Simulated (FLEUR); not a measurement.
# EuHCl: parallel and opposed starts, part 3 of 3

A self-consistent run ends on one state, which hangs on the start. Several orders of EuHCl are started in FLEUR and their energies compared.

FLEUR MaX-R8.1; PBE with U = 6 eV on Eu f; all-electron FLAPW, Dirac cores, scalar-relativistic bands.

So far, largest spin moment in the muffin-tin sphere (μB): step 2 (run 1 (ferro ++)) 6.95; step 3 (run 2 (antiferro +-)) 6.96.

## (4) An attempt with other settings

Level of this step: PBE with U = 6 eV on Eu f; all-electron FLAPW, Dirac cores, scalar-relativistic bands with spin-orbit coupling (FLEUR).

An input with a fault is tried, to see how the program answers.

File inp.xml:

```
<?xml version="1.0" encoding="UTF-8" standalone="no"?>
<fleurInput fleurInputVersion="0.39">
   <comment>
      EuHCl
   </comment>
   <calculationSetup>
      <cutoffs Kmax="3.6" Gmax="10.8" GmaxXC="10.8" numbands="0"/>
      <scfLoop itmax="75" minDistance="0.0001" maxIterBroyd="15" imix="Anderson" alpha="0.05" precondParam="0.0" spinf="2.0" sdNocoIR="T"/>
      <coreElectrons ctail="T" frcor="F" kcrel="0" coretail_lmax="0"/>
      <xcFunctional name="pbe" relativisticCorrections="F"/>
      <magnetism jspins="2"/>
      <soc l_soc="T" theta="0.37" phi="0.11" spav="F"/>
      <expertModes spex="0" secvar="F"/>
      <geometryOptimization l_f="F" forcealpha="1.0" forcemix="BFGS" epsdisp="0.00001" epsforce="0.00001"/>
      <ldaU l_linMix="F" mixParam="0.05" spinf="1.0"/>
   </calculationSetup>
   <cell>
      <bzIntegration valenceElectrons="50.0" mode="hist" fermiSmearingEnergy="0.00293995">
         <kPointListSelection listName="default-1"/>
         <xi:include xmlns:xi="http://www.w3.org/2001/XInclude" href="kpts.xml"> </xi:include>
      </bzIntegration>
      <xi:include xmlns:xi="http://www.w3.org/2001/XInclude" href="sym.xml"> </xi:include>
      <bulkLattice scale="1.0">
         <bravaisMatrix>
            <row-1>    7.5947650562788231     0.0000000000000000     0.0000000000000000</row-1>
            <row-2>    0.0000000000000000     7.5947650562788231     0.0000000000000000</row-2>
            <row-3>    0.0000000000000000     0.0000000000000000    13.0957792722781985</row-3>
         </bravaisMatrix>
      </bulkLattice>
   </cell>
   <atomSpecies>
      <species name="Europium (7.001" element="Eu" atomicNumber="63">
         <mtSphere radius="2.8" gridPoints="925" logIncrement="0.014"/>
         <atomicCutoffs lmax="10" lnonsphr="8"/>
         <electronConfig flipSpins="F">
            <coreConfig>(1s1/2) (2s1/2) (2p1/2) (2p3/2) (3s1/2) (3p1/2) (3p3/2) (4s1/2) (3d3/2) (3d5/2) (4p1/2) (4p3/2) (4d3/2) (4d5/2)</coreConfig>
            <valenceConfig>(5s1/2) (5p1/2) (5p3/2) (6s1/2) (4f5/2) (4f7/2)</valenceConfig>
            <stateOccupation state="(4f5/2)" spinUp="3.0" spinDown="0.0"/>
            <stateOccupation state="(4f7/2)" spinUp="4.0" spinDown="0.0"/>
         </electronConfig>
         <energyParameters s="6" p="6" d="5" f="4"/>
         <ldaU l="3" U="6.0" J="0.0" l_amf="F"/>
         <lo type="SCLO" l="0" n="5" eDeriv="0"/>
         <lo type="SCLO" l="1" n="5" eDeriv="0"/>
      </species>
      <species name="Hydrogen (H)" element="H" atomicNumber="1">
         <mtSphere radius="1.37" gridPoints="453" logIncrement="0.019"/>
         <atomicCutoffs lmax="6" lnonsphr="4"/>
         <electronConfig flipSpins="F">
            <coreConfig></coreConfig>
            <valenceConfig>(1s1/2)</valenceConfig>
            <stateOccupation state="(1s1/2)" spinUp="0.500000" spinDown="0.500000"/>
         </electronConfig>
         <energyParameters s="1" p="2" d="3" f="4"/>
      </species>
      <species name="Chlorine (Cl)" element="Cl" atomicNumber="17">
         <mtSphere radius="2.77" gridPoints="915" logIncrement="0.013"/>
         <atomicCutoffs lmax="10" lnonsphr="8"/>
         <electronConfig flipSpins="F">
            <coreConfig>(1s1/2) (2s1/2) (2p1/2) (2p3/2)</coreConfig>
            <valenceConfig>(3s1/2) (3p1/2) (3p3/2)</valenceConfig>
            <stateOccupation state="(3p1/2)" spinUp="0.833333" spinDown="0.833333"/>
            <stateOccupation state="(3p3/2)" spinUp="1.666667" spinDown="1.666667"/>
         </electronConfig>
         <energyParameters s="3" p="3" d="3" f="4"/>
      </species>
   </atomSpecies>
   <atomGroups>
      <atomGroup species="Europium (7.001">
         <relPos label="                   1">-1.000/4.000 1.000/4.000 -.2014565000</relPos>
         <relPos label="                   2">1.000/4.000 -1.000/4.000 .2014565000</relPos>
         <force calculate="T" relaxXYZ="TTT"/>
      </atomGroup>
      <atomGroup species="Hydrogen (H)">
         <relPos label="                   3">-1.000/4.000 -1.000/4.000 .0000000000</relPos>
         <relPos label="                   4">1.000/4.000 1.000/4.000 .0000000000</relPos>
         <force calculate="T" relaxXYZ="TTT"/>
      </atomGroup>
      <atomGroup species="Chlorine (Cl)">
         <relPos label="                   5">-1.000/4.000 1.000/4.000 .3505512700</relPos>
         <relPos label="                   6">1.000/4.000 -1.000/4.000 -.3505512700</relPos>
         <force calculate="T" relaxXYZ="TTT"/>
      </atomGroup>
   </atomGroups>
   <output dos="F" band="F" slice="F">
      <bandDOS minEnergy="-.5*Htr" maxEnergy="0.5*Htr" sigma="0.015" storeEVData="T"/>
      <plotting iplot="0" polar="F">
         <plot TwoD="T" vec1="  1.0  0.0  0.0" vec2="  0.0  1.0  0.0" vec3="  0.0  0.0  1.0" zero="  0.0  0.0  0.0" file="plot"/>
      </plotting>
      <moessbauerParams electricFieldGradient="F" isomerShift="F" coreHyperfine="F" valenceHyperfine="F"/>
   </output>
</fleurInput>
```

File crystal.txt:

```
EuHCl
&input film=F cartesian=F /
4.01897659000  0.00000000000  0.00000000000
0.00000000000  4.01897659000  0.00000000000
0.00000000000  0.00000000000  6.92998795000
1.8897261246
1.0 1.0 1.0

6
63 0.00000000000  0.50000000000  0.79854350000 : 7.001
63 0.50000000000  0.00000000000  0.20145650000 : 7.001
1 0.00000000000  0.00000000000  0.00000000000
1 0.50000000000  0.50000000000  0.00000000000
17 0.00000000000  0.50000000000  0.35055127000
17 0.50000000000  0.00000000000  0.64944873000

&kpt div1=6 div2=6 div3=6 gamma=T /
```

Started as:

```sh
$ OMP_NUM_THREADS=1 inpgen -f crystal.txt > inpgen.log  # inp.xml is then edited as shown
$ OMP_NUM_THREADS=1 mpirun -n 4 fleur_MPI > fleur.log
```

The program printed:

```text
Welcome to FLEUR        (www.flapw.de)
      MaX-Release 8.1          (www.max-centre.eu)
************FLEUR-Warning*****************
Error message: Symmetry operations incompatible with spin quantization axis are present.
Error occurred in subroutine: check_input_switches
Hint: Recreate the input with inpgen while l_soc=T is set, so that the symmetry is reduced accordingly, or use the '-nosym' command line option of inpgen.
Error from PE:0/4
*****************************************
Warnings not ignored. To make the warning nonfatal create a file 'JUDFT_WARN_ONLY' in the working directory or start FLEUR with the -warn_only command line option.
Memory (rank 0): 0.032 GB (peak 0.027 GB)
```

It took 2.7 s on 4 MPI ranks of Intel Xeon Platinum 8488C (Sapphire Rapids), shared host; peak memory 0.12 GiB.

The run ended with an error.

The program's message: “Symmetry operations incompatible with spin quantization axis are present.”

The fault in the input: spin-orbit coupling along an axis that the symmetry forbids.

The symmetry operations must keep the spin axis; inpgen finds them when the axis is given by &soc.

## (5) Energies of the orders

Free energies are divided by the number of seeded atoms.

Orders:

| start | final state | typed order kept | energy over the lowest (meV a seeded atom) | largest sphere moment (μB) | net moment (μB a primitive cell) | mesh matched | CPU time (s) |
| --- | --- | --- | --- | --- | --- | --- | --- |
| ferro ++ | ferromagnetic | yes | 1.102 | 6.948 | 14 | yes | 231 |
| antiferro +- | antiferromagnetic | yes | 0 | 6.957 | 0 | yes | 454.8 |

## (6) Spin–orbit coupling, moments along [001]

Spin–orbit coupling ties the spins to the lattice and lets orbital moments form.

A new self-consistent run of the start antiferro +-, with the moments along z. Here n_mmp_mat seeds f states of whole m by Hund's three rules.

File inp.xml:

```
<?xml version="1.0" encoding="UTF-8" standalone="no"?>
<fleurInput fleurInputVersion="0.39">
   <comment>
      EuHCl
   </comment>
   <calculationSetup>
      <cutoffs Kmax="3.6" Gmax="10.8" GmaxXC="10.8" numbands="170"/>
      <scfLoop itmax="130" minDistance="0.0001" maxIterBroyd="15" imix="Anderson" alpha="0.05" precondParam="0.0" spinf="2.0" sdNocoIR="T"/>
      <coreElectrons ctail="T" frcor="F" kcrel="0" coretail_lmax="0"/>
      <xcFunctional name="pbe" relativisticCorrections="F"/>
      <magnetism jspins="2"/>
      <soc l_soc="T" theta="0.0" phi="0.0" spav="F"/>
      <expertModes spex="0" secvar="F"/>
      <geometryOptimization l_f="F" forcealpha="1.0" forcemix="BFGS" epsdisp="0.00001" epsforce="0.00001"/>
      <ldaU l_linMix="F" mixParam="0.05" spinf="1.0"/>
   </calculationSetup>
   <cell>
      <bzIntegration valenceElectrons="50.0" mode="hist" fermiSmearingEnergy="0.00293995">
         <kPointListSelection listName="default-1"/>
         <xi:include xmlns:xi="http://www.w3.org/2001/XInclude" href="kpts.xml"> </xi:include>
      </bzIntegration>
      <xi:include xmlns:xi="http://www.w3.org/2001/XInclude" href="sym.xml"> </xi:include>
      <bulkLattice scale="1.0">
         <bravaisMatrix>
            <row-1>    7.5947650562788231     0.0000000000000000     0.0000000000000000</row-1>
            <row-2>    0.0000000000000000     7.5947650562788231     0.0000000000000000</row-2>
            <row-3>    0.0000000000000000     0.0000000000000000    13.0957792722781985</row-3>
         </bravaisMatrix>
      </bulkLattice>
   </cell>
   <atomSpecies>
      <species name="Europium (7.001" element="Eu" atomicNumber="63">
         <mtSphere radius="2.8" gridPoints="925" logIncrement="0.014"/>
         <atomicCutoffs lmax="10" lnonsphr="8"/>
         <electronConfig flipSpins="F">
            <coreConfig>(1s1/2) (2s1/2) (2p1/2) (2p3/2) (3s1/2) (3p1/2) (3p3/2) (4s1/2) (3d3/2) (3d5/2) (4p1/2) (4p3/2) (4d3/2) (4d5/2)</coreConfig>
            <valenceConfig>(5s1/2) (5p1/2) (5p3/2) (6s1/2) (4f5/2) (4f7/2)</valenceConfig>
            <stateOccupation state="(4f5/2)" spinUp="3.0" spinDown="0.0"/>
            <stateOccupation state="(4f7/2)" spinUp="4.0" spinDown="0.0"/>
         </electronConfig>
         <energyParameters s="6" p="6" d="5" f="4"/>
         <ldaU l="3" U="6.0" J="0.0" l_amf="F"/>
         <lo type="SCLO" l="0" n="5" eDeriv="0"/>
         <lo type="SCLO" l="1" n="5" eDeriv="0"/>
      </species>
      <species name="Europium (-7.001" element="Eu" atomicNumber="63">
         <mtSphere radius="2.8" gridPoints="925" logIncrement="0.014"/>
         <atomicCutoffs lmax="10" lnonsphr="8"/>
         <electronConfig flipSpins="F">
            <coreConfig>(1s1/2) (2s1/2) (2p1/2) (2p3/2) (3s1/2) (3p1/2) (3p3/2) (4s1/2) (3d3/2) (3d5/2) (4p1/2) (4p3/2) (4d3/2) (4d5/2)</coreConfig>
            <valenceConfig>(5s1/2) (5p1/2) (5p3/2) (6s1/2) (4f5/2) (4f7/2)</valenceConfig>
            <stateOccupation state="(4f5/2)" spinUp="0.0" spinDown="3.0"/>
            <stateOccupation state="(4f7/2)" spinUp="0.0" spinDown="4.0"/>
         </electronConfig>
         <energyParameters s="6" p="6" d="5" f="4"/>
         <ldaU l="3" U="6.0" J="0.0" l_amf="F"/>
         <lo type="SCLO" l="0" n="5" eDeriv="0"/>
         <lo type="SCLO" l="1" n="5" eDeriv="0"/>
      </species>
      <species name="Hydrogen (H)" element="H" atomicNumber="1">
         <mtSphere radius="1.37" gridPoints="453" logIncrement="0.019"/>
         <atomicCutoffs lmax="6" lnonsphr="4"/>
         <electronConfig flipSpins="F">
            <coreConfig></coreConfig>
            <valenceConfig>(1s1/2)</valenceConfig>
            <stateOccupation state="(1s1/2)" spinUp="0.500000" spinDown="0.500000"/>
         </electronConfig>
         <energyParameters s="1" p="2" d="3" f="4"/>
      </species>
      <species name="Chlorine (Cl)" element="Cl" atomicNumber="17">
         <mtSphere radius="2.77" gridPoints="915" logIncrement="0.013"/>
         <atomicCutoffs lmax="10" lnonsphr="8"/>
         <electronConfig flipSpins="F">
            <coreConfig>(1s1/2) (2s1/2) (2p1/2) (2p3/2)</coreConfig>
            <valenceConfig>(3s1/2) (3p1/2) (3p3/2)</valenceConfig>
            <stateOccupation state="(3p1/2)" spinUp="0.833333" spinDown="0.833333"/>
            <stateOccupation state="(3p3/2)" spinUp="1.666667" spinDown="1.666667"/>
         </electronConfig>
         <energyParameters s="3" p="3" d="3" f="4"/>
      </species>
   </atomSpecies>
   <atomGroups>
      <atomGroup species="Europium (7.001">
         <relPos label="                   1">.0000000000 1.000/2.000 -.2014565000</relPos>
         <force calculate="T" relaxXYZ="TTT"/>
      </atomGroup>
      <atomGroup species="Europium (-7.001">
         <relPos label="                   2">1.000/2.000 .0000000000 .2014565000</relPos>
         <force calculate="T" relaxXYZ="TTT"/>
      </atomGroup>
      <atomGroup species="Hydrogen (H)">
         <relPos label="                   3">.0000000000 .0000000000 .0000000000</relPos>
         <relPos label="                   4">1.000/2.000 1.000/2.000 .0000000000</relPos>
         <force calculate="T" relaxXYZ="TTT"/>
      </atomGroup>
      <atomGroup species="Chlorine (Cl)">
         <relPos label="                   5">.0000000000 1.000/2.000 .3505512700</relPos>
         <force calculate="T" relaxXYZ="TTT"/>
      </atomGroup>
      <atomGroup species="Chlorine (Cl)">
         <relPos label="                   6">1.000/2.000 .0000000000 -.3505512700</relPos>
         <force calculate="T" relaxXYZ="TTT"/>
      </atomGroup>
   </atomGroups>
   <output dos="F" band="F" slice="F">
      <bandDOS minEnergy="-.5*Htr" maxEnergy="0.5*Htr" sigma="0.015" storeEVData="T"/>
      <plotting iplot="0" polar="F">
         <plot TwoD="T" vec1="  1.0  0.0  0.0" vec2="  0.0  1.0  0.0" vec3="  0.0  0.0  1.0" zero="  0.0  0.0  0.0" file="plot"/>
      </plotting>
      <moessbauerParams electricFieldGradient="F" isomerShift="F" coreHyperfine="F" valenceHyperfine="F"/>
   </output>
</fleurInput>
```

File crystal.txt:

```
EuHCl
&input film=F cartesian=F /
4.01897659000  0.00000000000  0.00000000000
0.00000000000  4.01897659000  0.00000000000
0.00000000000  0.00000000000  6.92998795000
1.8897261246
1.0 1.0 1.0

6
63 0.00000000000  0.50000000000  0.79854350000 : 7.001
63 0.50000000000  0.00000000000  0.20145650000 : -7.001
1 0.00000000000  0.00000000000  0.00000000000
1 0.50000000000  0.50000000000  0.00000000000
17 0.00000000000  0.50000000000  0.35055127000
17 0.50000000000  0.00000000000  0.64944873000

&soc 0.0000000 0.0000000 /
&kpt div1=6 div2=6 div3=6 gamma=T /
```

The program printed:

```text
[banner, memory and clock lines left out]
Welcome to FLEUR        (www.flapw.de)
      MaX-Release 8.1          (www.max-centre.eu)

 ========== k-point set info ==========
 Selected k-point list: default-1
 k-point list type: mesh
 0 x 0 x 0
 Number of k points: 68

 [... set-up left out ...]
 Iteration:     1   Distance:       7.86848762 me/bohr^3
Nuclear radius smaller than smallest radial mesh point for atom type 3 -- skipping its core isomer shift
 Iteration:     2   Distance:       7.17186964 me/bohr^3
Nuclear radius smaller than smallest radial mesh point for atom type 3 -- skipping its core isomer shift
 Iteration:     3   Distance:       3.38942523 me/bohr^3
Nuclear radius smaller than smallest radial mesh point for atom type 3 -- skipping its core isomer shift
 Iteration:     4   Distance:       2.19521180 me/bohr^3
Nuclear radius smaller than smallest radial mesh point for atom type 3 -- skipping its core isomer shift
 Iteration:     5   Distance:       1.06438829 me/bohr^3
Nuclear radius smaller than smallest radial mesh point for atom type 3 -- skipping its core isomer shift
 Iteration:     6   Distance:       0.47924894 me/bohr^3
Nuclear radius smaller than smallest radial mesh point for atom type 3 -- skipping its core isomer shift
 Iteration:     7   Distance:       0.33609263 me/bohr^3
Nuclear radius smaller than smallest radial mesh point for atom type 3 -- skipping its core isomer shift
 Iteration:     8   Distance:       0.08137190 me/bohr^3
Nuclear radius smaller than smallest radial mesh point for atom type 3 -- skipping its core isomer shift
 Iteration:     9   Distance:       0.05064432 me/bohr^3
Nuclear radius smaller than smallest radial mesh point for atom type 3 -- skipping its core isomer shift
 Iteration:    10   Distance:       0.01873195 me/bohr^3
Nuclear radius smaller than smallest radial mesh point for atom type 3 -- skipping its core isomer shift
 Iteration:    11   Distance:       0.01038421 me/bohr^3
Nuclear radius smaller than smallest radial mesh point for atom type 3 -- skipping its core isomer shift
 Iteration:    12   Distance:       0.00879912 me/bohr^3
Nuclear radius smaller than smallest radial mesh point for atom type 3 -- skipping its core isomer shift
 Iteration:    13   Distance:       0.00188816 me/bohr^3
Nuclear radius smaller than smallest radial mesh point for atom type 3 -- skipping its core isomer shift
 Iteration:    14   Distance:       0.00095603 me/bohr^3
Nuclear radius smaller than smallest radial mesh point for atom type 3 -- skipping its core isomer shift
 Iteration:    15   Distance:       0.00060919 me/bohr^3
Nuclear radius smaller than smallest radial mesh point for atom type 3 -- skipping its core isomer shift
 Iteration:    16   Distance:       0.00055705 me/bohr^3
Nuclear radius smaller than smallest radial mesh point for atom type 3 -- skipping its core isomer shift
 Iteration:    17   Distance:       0.00024183 me/bohr^3
Nuclear radius smaller than smallest radial mesh point for atom type 3 -- skipping its core isomer shift
 Iteration:    18   Distance:       0.00008740 me/bohr^3

 ********************************************************************
 Run finished successfully
 Stop message:
   all done
 ********************************************************************

--- out.xml (last complete iteration) ---
<iteration numberForCurrentRun="   18" overallNumber="   18">
         [... left out ...]
         <bandgap value="2.3470440668" units="eV"/>
         <sumValenceSingleParticleEnergies value="-7.6048403227" units="Htr"/>
         <FermiEnergy value="0.1949067782" units="Htr"/>
         [... left out ...]
         <magneticMomentsInMTSpheres units="muBohr">
            <globalMagMoment atomType="1" vec="0.00000   0.00000   6.95086"/>
            <globalMagMoment atomType="2" vec="0.00000   0.00000  -6.95086"/>
            <globalMagMoment atomType="3" vec="0.00000   0.00000   0.00000"/>
            <globalMagMoment atomType="4" vec="0.00000   0.00000   0.00747"/>
            <globalMagMoment atomType="5" vec="0.00000   0.00000  -0.00747"/>
         </magneticMomentsInMTSpheres>
         <orbitalMomentsInMTSpheres units="muBohr">
            <globalMagMoment atomType="1" vec="0.00000   0.00000  -0.00886"/>
            <globalMagMoment atomType="2" vec="0.00000   0.00000   0.00886"/>
            <globalMagMoment atomType="3" vec="0.00000   0.00000   0.00000"/>
            <globalMagMoment atomType="4" vec="0.00000   0.00000   0.00092"/>
            <globalMagMoment atomType="5" vec="0.00000   0.00000  -0.00092"/>
         </orbitalMomentsInMTSpheres>
         [... left out ...]
         <totalEnergy value="   -22629.4758659139" units="Htr">
            <sumOfEigenvalues value="   -13870.9146246479">
               <coreElectrons value="-13863.3097843251"/>
               <valenceElectrons value="-7.6048403227"/>
            </sumOfEigenvalues>
         [... left out ...]
            <freeEnergy value="-22629.4758659139"/>
            <extrapolationTo0K value="-22629.4758659139"/>
         </totalEnergy>
         [... left out ...]
         <ldaUDensityMatrixConvergence>
            <distance spin="1" distance="0.000001"/>
            <distance spin="2" distance="0.000001"/>
         </ldaUDensityMatrixConvergence>
         <densityConvergence units="me/bohr^3">
            <chargeDensity spin="1" distance="0.0000606732"/>
            <chargeDensity spin="2" distance="0.0000606738"/>
            <overallChargeDensity distance="0.0000874005"/>
            <spinDensity distance="0.0000841799"/>
         </densityConvergence>
      </iteration>
```

Elapsed: 7 min, on 4 MPI ranks; peak memory 0.99 GiB.

Spin moment in the muffin-tin sphere by atom:

| atom | spin moment in the muffin-tin sphere (μB) |
| --- | --- |
| Eu1 | 6.95 |
| Eu2 | -6.95 |
| H3 | 0.00 |
| H4 | 0.00 |
| Cl5 | 0.01 |
| Cl6 | -0.01 |

Read from the output:

```
free energy                                                       : -615779.4083 eV
program's band gap on this mesh (in a metal only a level spacing) : 2.347 eV
magnetization                                                     : 0 μB
final state                                                       : antiferromagnetic
orbital moment along the spin                                     : -0.00886 μB
```

Orbital moment in the sphere, along the spin axis by atom:

| atom | orbital moment in the sphere, along the spin axis (μB) |
| --- | --- |
| Eu1 | -0.0089 |
| Eu2 | 0.0089 |
| H3 | 0.0000 |
| H4 | 0.0000 |
| Cl5 | 0.0009 |
| Cl6 | -0.0009 |

## (7) Summary of results

```json
{
 "lowest state found": "antiferromagnetic (typed antiferro +-)",
 "largest site spin moment": "6.96 μB",
 "next finished state": "ferromagnetic, 1.10 meV a seeded atom higher",
 "orbital moment on the atom of largest spin, along its spin (spin–orbit run)": "-0.00886 μB",
 "spin plus orbital moment": "Eu 6.94 μB"
}
```

In words: The lowest state found is antiferromagnetic, reached from the start antiferro +-, with moments up to 6.96 μB. The two lowest states lie so close that the mesh, the functional or spin–orbit coupling could swap them. The shell is near half filling, where Hund's rules give no orbital moment. Only 2 starts were tried; other patterns of signs, canted and longer-period orders were not. The f shell is half filled, so the spin-only picture is fair.

[Logs and program files are shortened in this print: banners, set-up blocks, solver, clock and traceback lines can be left out without a mark of their own.]

[Logs are printed without paths, hosts, clocks, repeated set-up lines and the standing remarks that a program may print on its own settings, such as how far it seeks lower states.]

[Hosts, paths, dates, database ids (printed as entryN), source tags and the programs' standing remarks are cut or masked in the printed files.]

[Where a cell is said to come from a database of computed structures, the database is the Materials Project.]
